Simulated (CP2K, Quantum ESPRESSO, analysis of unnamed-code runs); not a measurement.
**Levels of H_O in SiO2 (P3_121), rung by rung (CP2K)**

We place the charge-transition levels of H_O in SiO2 (P3_121) with atom-centred orbitals, then repeat the energies at other levels of method to see what holds. Model: a cell of 72 host atoms with 1 O taken out and 1 H put in.

Program: CP2K 2026.2. Level of theory: CP2K Gaussian and plane waves DFT, PBEsol, SR-DZVP basis, GTH potentials; charged supercells in a uniform background, point-charge correction with alignment at far sites; the defect is named by its starting site, which the atom put in leaves on relaxing, at some charges or all; energies and band edges count from a defect-free reference that was run again at each level. Results are calculated unless marked as measured.

**1. The structure**

The cell holds 72 atoms: 24 Si, 47 O and 1 H. Its edges and angles: a = 9.830 Å, b = 8.513 Å, c = 10.863 Å, α = 90.0°, β = 90.0°, γ = 90.0°. It derives from SiO2 (space group P3_121). Nearest the centre at fractional (0.577, 0.437, 0.552): H63 at 0.00 Å, Si55 at 1.63 Å, Si24 at 1.63 Å, O67 at 2.63 Å, O32 at 2.65 Å, O54 at 2.65 Å, O69 at 2.67 Å, O30 at 2.69 Å.

Screening for the image-charge correction: ε∞ = (2.46, 2.46, 2.49), ε0 = (4.57, 4.57, 4.79), from a response run on this crystal (DFPT, PBEsol, Quantum ESPRESSO) at that run's own cell.

The cell's shortest repeat is 8.5 Å.

The lattice is that of the generated start and is not relaxed at this level, so the cell is under some stress. The defect cells started from host positions that belonged to a slightly different cell and were relaxed from there (far atoms can keep part of that offset, which is not corrected); the defect-free reference was therefore run again, with its atoms relaxed in this cell from the symmetric sites after random displacements of about 0.02 Å, and all energies, band edges, site potentials and the largest displacements by state count from it. The distances above are those of the first positions.

**2. Band edges**

Levels are counted from the valence top, which comes from the defect-free supercell, zone centre alone; the energy of the host comes from the defect-free supercell at the defects' own k-points, so that the host's part of the sampling error cancels.

The reference run again (same program, basis, grids and k-point as the defect cells; input and log not shown here) gives a total energy of -23541.482 eV, 0.899 eV below the mismatched cell, a highest filled level at 1.476 eV and a lowest empty one at 8.099 eV on its own zero.

The gap at this level is 6.62 eV. The plane-wave run of the sampling test gives 5.89 eV with the same functional, on its own k-points and positions; whether basis, potentials, k-points or positions make the difference was not traced.

Test of the sampling: at the zone centre alone the host's energy lies under 1 meV an atom above its value on a dense mesh of the primitive cell, both taken in plane waves, close enough for the relaxations.

**3. Relaxing each charge state**

Each state starts from the atoms near the defect displaced at random, so that no symmetry of the ideal site is imposed. An odd electron count needs spin polarisation, and the total moment is held fixed to keep the state apart from its neighbours in spin. Charge 0 is shown in full.

The input, defect.inp:

```
&GLOBAL
  PROJECT defect
  RUN_TYPE GEO_OPT
  PRINT_LEVEL LOW
&END GLOBAL
&FORCE_EVAL
  METHOD QS
  &DFT
    BASIS_SET_FILE_NAME BASIS_MOLOPT
    POTENTIAL_FILE_NAME GTH_POTENTIALS
    UKS T
    MULTIPLICITY 2
    &MGRID
      CUTOFF 500
      REL_CUTOFF 45
      NGRIDS 5
    &END MGRID
    &QS
      METHOD GPW
      EPS_DEFAULT 1.0E-10
      EXTRAPOLATION USE_PREV_P
    &END QS
    &SCF
      SCF_GUESS ATOMIC
      EPS_SCF 1.0E-5
      MAX_SCF 150
      ADDED_MOS 16 16
      CHOLESKY OFF
      EPS_EIGVAL 1.0E-7
      &DIAGONALIZATION ON
        ALGORITHM STANDARD
      &END DIAGONALIZATION
      &MIXING ON
        METHOD BROYDEN_MIXING
        ALPHA 0.2
        BETA 1.5
        NBUFFER 8
      &END MIXING
      &SMEAR ON
        METHOD FERMI_DIRAC
        ELECTRONIC_TEMPERATURE [K] 116.045
        FIXED_MAGNETIC_MOMENT 1
      &END SMEAR
    &END SCF
    &XC
      &XC_FUNCTIONAL
        &GGA_X_PBE_SOL
        &END GGA_X_PBE_SOL
        &GGA_C_PBE_SOL
        &END GGA_C_PBE_SOL
      &END XC_FUNCTIONAL
    &END XC
    &PRINT
      &KPOINTS ON
      &END KPOINTS
      &MULLIKEN ON
        &EACH
          QS_SCF 0
          GEO_OPT 0
          CELL_OPT 0
          MD 0
        &END EACH
        ADD_LAST NUMERIC
      &END MULLIKEN
      &MO ON
        ENERGIES T
        OCCUPATION_NUMBERS T
        &EACH
          QS_SCF 0
          GEO_OPT 0
          CELL_OPT 0
          MD 0
        &END EACH
        ADD_LAST NUMERIC
      &END MO
      &E_DENSITY_CUBE ON
        STRIDE 2 2 2
        &EACH
          QS_SCF 0
          GEO_OPT 0
          CELL_OPT 0
          MD 0
        &END EACH
        ADD_LAST NUMERIC
      &END E_DENSITY_CUBE
      &V_HARTREE_CUBE ON
        STRIDE 2 2 2
        &EACH
          QS_SCF 0
          GEO_OPT 0
          CELL_OPT 0
          MD 0
        &END EACH
        ADD_LAST NUMERIC
      &END V_HARTREE_CUBE
    &END PRINT
  &END DFT
  &SUBSYS
    &CELL
      A 9.8299324000 0.0000000000 0.0000000000
      B 0.0000000000 8.5129712000 0.0000000000
      C 0.0000000000 0.0000000000 10.8626022000
      PERIODIC XYZ
    &END CELL
    &COORD
      Si  1.3490129861 2.3044293028 0.0259415667
      Si  3.7868249861 6.5286063028 0.0253115667
      Si  1.3455539861 6.2035273028 3.6282905667
      Si  3.7469259135 2.0067386012 3.6173834091
      Si  2.2813249861 0.0355733028 1.8295735667
      Si  4.7187519650 4.2603903778 1.8776682607
      O   0.4131399861 1.7474973028 4.2041015667
      O   2.8047678915 5.9778725148 4.2233621100
      O   0.8083639861 3.7261913028 0.6076215667
      O   3.2172789861 7.9431663028 0.6019725667
      O   1.3270969861 7.2944023028 2.4098355667
      O   3.8082014930 3.0379678885 2.4358064435
      O   1.3339099861 1.2324703028 1.2586085667
      O   3.7840059861 5.4582083028 1.2594855667
      O   0.8113239861 4.7775493028 3.0464335667
      O   3.2250419861 0.5612353028 3.0557425667
      O   0.4064669861 6.7440453028 4.8507695667
      O   2.8681878042 2.5113804015 4.8101519093
      Si  1.3404449861 2.3084653028 5.4260995667
      Si  3.7795872136 6.4938202243 5.4572557826
      Si  1.3466039861 6.2029633028 9.0273495667
      Si  3.8132892214 1.9902726860 9.0714539842
      Si  2.2786759861 0.0394003028 7.2301075667
      Si  4.6834136569 4.2764956153 7.2182952120
      O   0.4134089861 1.7515703028 9.6057455667
      O   2.8522539861 5.9703443028 9.6061505667
      O   0.7639229861 3.7213033028 5.9971525667
      O   3.2139159861 7.9460303028 6.0024115667
      O   1.3265539861 7.2964283028 7.8104935667
      O   3.8281300425 3.0564603222 7.8019171271
      O   1.3323029861 1.2386633028 6.6611735667
      O   3.7565512312 5.4847807489 6.6255802643
      O   0.8106929861 4.7769223028 8.4440255667
      O   3.2262829861 0.5610243028 8.4546955667
      O   0.4089659861 6.7421393028 10.2522595667
      O   2.8559949861 2.5248273028 10.2522685667
      Si  6.2319269861 2.3076803028 0.0270615667
      Si  8.6614439861 6.5145433028 0.0311445667
      Si  6.2551321604 6.1676615477 3.6379405521
      Si  8.7042133160 2.0123796065 3.6147331682
      Si  7.1798829861 0.0351293028 1.8274695667
      Si  9.6103179861 4.2498833028 1.8287575667
      O   5.2864864637 1.7951188734 4.2167886564
      O   7.7148762136 5.9614854583 4.2570921213
      O   5.6677089861 3.7226863028 0.6034845667
      O   8.1212119861 7.9401023028 0.6057045667
      O   6.2265129861 7.2930893028 2.4065445667
      O   8.6419489861 3.0726023028 2.4073995667
      O   6.2370719861 1.2356653028 1.2591795667
      O   8.6386859861 5.4249963028 1.2510465667
      O   5.6554183777 4.7639197745 3.0114990677
      O   8.1248449861 0.5556323028 3.0536875667
      O   5.2570048691 6.7748534803 4.8812441582
      O   7.7384208093 2.4795140654 4.8496993737
      Si  6.2378803560 2.2624424949 5.4489775607
      Si  8.6782789435 6.5692389944 5.4323654145
      Si  6.2646417146 6.2376137942 9.0352434466
      Si  8.6654579861 1.9839343028 9.0269505667
      Si  7.1708436992 -0.0115039614 7.2146869558
      Si  9.6094262320 4.2977445007 7.2020277352
      O   5.2790512617 1.7102170804 9.5790246669
      O   7.7368869861 5.9662833028 9.6020815667
      H   5.6286632320 3.6987820470 6.0190857465
      O   8.1191469861 7.9472923028 6.0042135667
      O   6.2520758528 7.2682101388 7.7729533091
      O   8.6398720550 3.0859027496 7.7617440869
      O   6.2793709050 1.2542982227 6.6772412900
      O   8.6876554302 5.4454435395 6.6520388999
      O   5.7109047681 4.7626397698 8.4806902083
      O   8.1251519861 0.5573923028 8.4542815667
      O   5.2984859861 6.7496083028 10.2543665667
      O   7.7412589861 2.5305013028 10.2569925667
    &END COORD
    &KIND Si
      BASIS_SET DZVP-MOLOPT-SR-GTH-q4
      POTENTIAL GTH-PBE-q4
    &END KIND
    &KIND O
      BASIS_SET DZVP-MOLOPT-SR-GTH-q6
      POTENTIAL GTH-PBE-q6
    &END KIND
    &KIND H
      BASIS_SET DZVP-MOLOPT-SR-GTH-q1
      POTENTIAL GTH-PBE-q1
    &END KIND
    &PRINT
      &ATOMIC_COORDINATES ON
      &END ATOMIC_COORDINATES
      &CELL ON
      &END CELL
    &END PRINT
  &END SUBSYS
  &PRINT
    &FORCES ON
    &END FORCES
  &END PRINT
&END FORCE_EVAL
&MOTION
  &GEO_OPT
    OPTIMIZER BFGS
    MAX_ITER 80
    MAX_FORCE [eV*angstrom^-1] 0.04
    RMS_FORCE [eV*angstrom^-1] 0.04
    MAX_DR 5.0E-2
    RMS_DR 3.0E-2
  &END GEO_OPT
  &PRINT
    &TRAJECTORY ON
    &END TRAJECTORY
    &CELL ON
    &END CELL
    &FORCES ON
    &END FORCES
    &RESTART OFF
    &END RESTART
    &RESTART_HISTORY OFF
    &END RESTART_HISTORY
  &END PRINT
&END MOTION
```

On the command line:

```console
$ OMP_NUM_THREADS=1 cp2k.psmp -i defect.inp -o defect.out
```

Numbers of over 12 decimals in the logs are rounded to 6 here.

Log:

```text
CP2K| version string:                                       CP2K version 2026.2
 CP2K| Input file name                                                defect.inp

[...]
GLOBAL| Basis set file name                                        BASIS_MOLOPT
 GLOBAL| Potential file name                                      GTH_POTENTIALS
[...]
GLOBAL| Project name                                                     defect
 GLOBAL| Run type                                                        GEO_OPT
[...]
GLOBAL| Total number of message passing processes                             1
 GLOBAL| Number of threads for this process                                    1
[...]
CELL| Volume [angstrom^3]:                                           909.003532
 CELL| Vector a [angstrom]:       9.830     0.000     0.000   |a| =     9.829932
 CELL| Vector b [angstrom]:       0.000     8.513     0.000   |b| =     8.512971
 CELL| Vector c [angstrom]:       0.000     0.000    10.863   |c| =    10.862602
 CELL| Angle (b,c), alpha [degree]:                                    90.000000
 CELL| Angle (a,c), beta  [degree]:                                    90.000000
 CELL| Angle (a,b), gamma [degree]:                                    90.000000
 CELL| Numerically orthorhombic:                                             YES
 CELL| Periodicity                                                           XYZ

[...]
TOTAL NUMBERS AND MAXIMUM NUMBERS

  Total number of            - Atomic kinds:                                   3
                             - Atoms:                                         72
                             - Shell sets:                                    72
                             - Shells:                                       358
                             - Primitive Cartesian functions:                336
                             - Cartesian basis functions:                    999
                             - Spherical basis functions:                    928

  Maximum angular momentum of- Orbital basis functions:                        2
                             - Local part of the GTH pseudopotential:          2
                             - Non-local part of the GTH pseudopotential:      2

 MODULE QUICKSTEP: ATOMIC COORDINATES IN ANGSTROM

   Atom Kind Element         X             Y             Z       Z(eff)     Mass
[... as in the input ...]

 SCF PARAMETERS         Density guess:                                    ATOMIC
                        --------------------------------------------------------
                        max_scf:                                             150
                        max_scf_history:                                       0
                        max_diis:                                              4
                        --------------------------------------------------------
                        eps_scf:                                        1.00E-05
                        eps_scf_history:                                0.00E+00
                        eps_diis:                                       1.00E-01
                        eps_eigval:                                     1.00E-07
                        --------------------------------------------------------
                        level_shift [a.u.]:                             0.000000
                        added MOs                                        16   16
                        --------------------------------------------------------
                        Mixing method:                            BROYDEN_MIXING
                                                charge density mixing in g-space
                        --------------------------------------------------------
                        Smear method:                                FERMI_DIRAC
                        Electronic temperature [K]:                        116.0
                        Electronic temperature [a.u.]:                  3.67E-04
                        Accuracy threshold:                             1.00E-10
                        Fixed magnetic moment set to:                        1.0
                        --------------------------------------------------------
                        No outer SCF

 BFGS| Use rational function optimization for step estimation:                NO
 BFGS| Use model Hessian for initial guess:                                  YES
 BFGS| Restart Hessian:                                                       NO
 BFGS| Trust radius:                                                       0.472

[...]
***                     STARTING GEOMETRY OPTIMIZATION                      ***
 ***                                   BFGS                                  ***
[...]
Extrapolation method: initial_guess

 Spin 1

 Number of electrons:                                                        190
 Number of occupied orbitals:                                                190
 Number of molecular orbitals:                                               206

 Spin 2

 Number of electrons:                                                        189
 Number of occupied orbitals:                                                189
[...]
***                    GEOMETRY OPTIMIZATION COMPLETED                      ***
[...]
write_final_structure: Optimization converged, writing XYZ file gladly:
  defect-FINAL-1_23.xyz

 write_final_structure: Optimization converged, writing CIF file gladly:
  defect-FINAL-1_23.cif

 write_final_structure: Done!

                    Reevaluating energy at the minimum

 Extrapolation method: previous_p

 Spin 1

 Number of electrons:                                                        190
 Number of occupied orbitals:                                                190
 Number of molecular orbitals:                                               206

 Spin 2

 Number of electrons:                                                        189
 Number of occupied orbitals:                                                189
 Number of molecular orbitals:                                               205

 Number of orbital functions:                                                928
 Number of independent orbital functions:                                    928

 SCF WAVEFUNCTION OPTIMIZATION

  Step     Update method    Convergence         Total energy    Change
  ------------------------------------------------------------------------------
     1 Broy./Diag. 0.20E+00     0.00001186      -849.5587435101 -8.50E+02
     2 Broy./Diag. 0.20E+00     0.00000125      -849.5587001898  4.33E-05

  *** SCF run converged in     2 steps ***

  Electronic density on regular grids:       -378.9999999983        0.0000000017
  Core density on regular grids:              378.9999999760       -0.0000000240
  Total charge density on r-space grids:       -0.0000000223
  Total charge density g-space grids:          -0.0000000223

  Overlap energy of the core charge distribution:               6.1582e-07
  Self energy of the core charge distribution:              -2199.334025
  Core Hamiltonian energy:                                    618.666943
  Hartree energy:                                             926.747436
  Exchange-correlation energy:                               -195.639055
  Electronic entropic energy:                                  -0.000000
  Fermi energy:                                                 0.256229

  Total energy:                                              -849.558700
  Total energy (extrapolated to T->0):                       -849.558700

 MO| ALPHA EIGENVALUES AND OCCUPATION NUMBERS
 MO|
 MO|  Index      Eigenvalue [a.u.]        Eigenvalue [eV]             Occupation
 [... lower levels ...]
 MO|    181               0.041454               1.128027               1.000000
 MO|    182               0.042192               1.148113               1.000000
 MO|    183               0.043282               1.177776               1.000000
 MO|    184               0.043517               1.184169               1.000000
 MO|    185               0.046051               1.253103               1.000000
 MO|    186               0.049537               1.347961               1.000000
 MO|    187               0.050467               1.373285               1.000000
 MO|    188               0.051027               1.388518               1.000000
 MO|    189               0.051566               1.403190               1.000000
 MO|    190               0.190413               5.181408               1.000000
[...]
MO| Sum:                                                             190.000000
 MO| E(Fermi):            0.287562 a.u.          7.824963 eV
 MO| Band gap:            0.108866 a.u.          2.962402 eV

 MO| BETA EIGENVALUES AND OCCUPATION NUMBERS
 MO|
 MO|  Index      Eigenvalue [a.u.]        Eigenvalue [eV]             Occupation
 [... lower levels ...]
[...]
MO|    201               0.368597              10.030037               0.000000
 MO|    202               0.377346              10.268111               0.000000
 MO|    203               0.380481              10.353422               0.000000
 MO|    204               0.381634              10.384789               0.000000
 MO|    205               0.383029              10.422762               0.000000
 MO| Sum:                                                             189.000000
 MO| E(Fermi):            0.224896 a.u.          6.119731 eV
 MO| Band gap:            0.184889 a.u.          5.031074 eV

  Integrated spin density:                                          1.0000000000
  Integrated absolute spin density:                                 1.0580983518

 The sum of alpha and beta density is written in Cube    file format to the file:

 defect-ELECTRON_DENSITY-1_23.cube

 The spin density is written in Cube    file format to the file:

 defect-SPIN_DENSITY-1_23.cube

 !-----------------------------------------------------------------------------!
                     Mulliken Population Analysis

 #  Atom  Element  Kind  Atomic population (alpha,beta) Net charge  Spin moment
       1     Si       1         1.559912     1.559110     0.880977     0.000802
       2     Si       1         1.557230     1.556537     0.886232     0.000693
       3     Si       1         1.558356     1.558008     0.883636     0.000348
       4     Si       1         1.564224     1.561542     0.874234     0.002682
       5     Si       1         1.560651     1.559970     0.879379     0.000680
       6     Si       1         1.557318     1.557132     0.885550     0.000186
       7     O        2         3.224025     3.222988    -0.447013     0.001037
       8     O        2         3.220476     3.220407    -0.440882     0.000069
       9     O        2         3.218962     3.218934    -0.437895     0.000028
      10     O        2         3.219121     3.219108    -0.438228     0.000013
[...]
68     O        2         3.219285     3.219328    -0.438613    -0.000044
      69     O        2         3.230524     3.210681    -0.441205     0.019843
      70     O        2         3.220678     3.220648    -0.441326     0.000030
      71     O        2         3.222698     3.221039    -0.443737     0.001659
      72     O        2         3.220679     3.220640    -0.441319     0.000039
 # Total charge and spin      190.000000   189.000000    -0.000000     1.000000

 !-----------------------------------------------------------------------------!

 ENERGY| Total FORCE_EVAL ( QS ) energy [hartree]           -849.558700
```

Wall time 69 min (1 thread of Arm Neoverse V2, shared host); peak memory 2.9 GiB.

The trajectory file begins after the first move, so step 0 below is not the start; the moves count from the displaced start. The last entry is the final structure solved once more.

[end of part 1 of 3]

[Logs are printed without paths, hosts, clocks, repeated set-up lines and the standing remarks that a program may print on its own settings, such as how far it seeks lower states.]

[Hosts, paths, dates, database ids (printed as entryN), source tags and the programs' standing remarks are cut or masked in the printed files.]

[For some hosts the program warned that the k-mesh of the response run may be too coarse for force constants and the static dielectric constant; such warnings are not shown here.]

[Charge tables in the logs are Mulliken or Hirshfeld populations, whose sizes and signs can differ; where basis functions stand at a vacancy, SIESTA counts their charge against the missing atom's valence.]

[In relaxation paths of CP2K, step 0 can be the structure after the first move, since the trajectory file begins there, and the last row can be the final structure solved once more.]

[This study's Quantum ESPRESSO runs used version 7.5.]
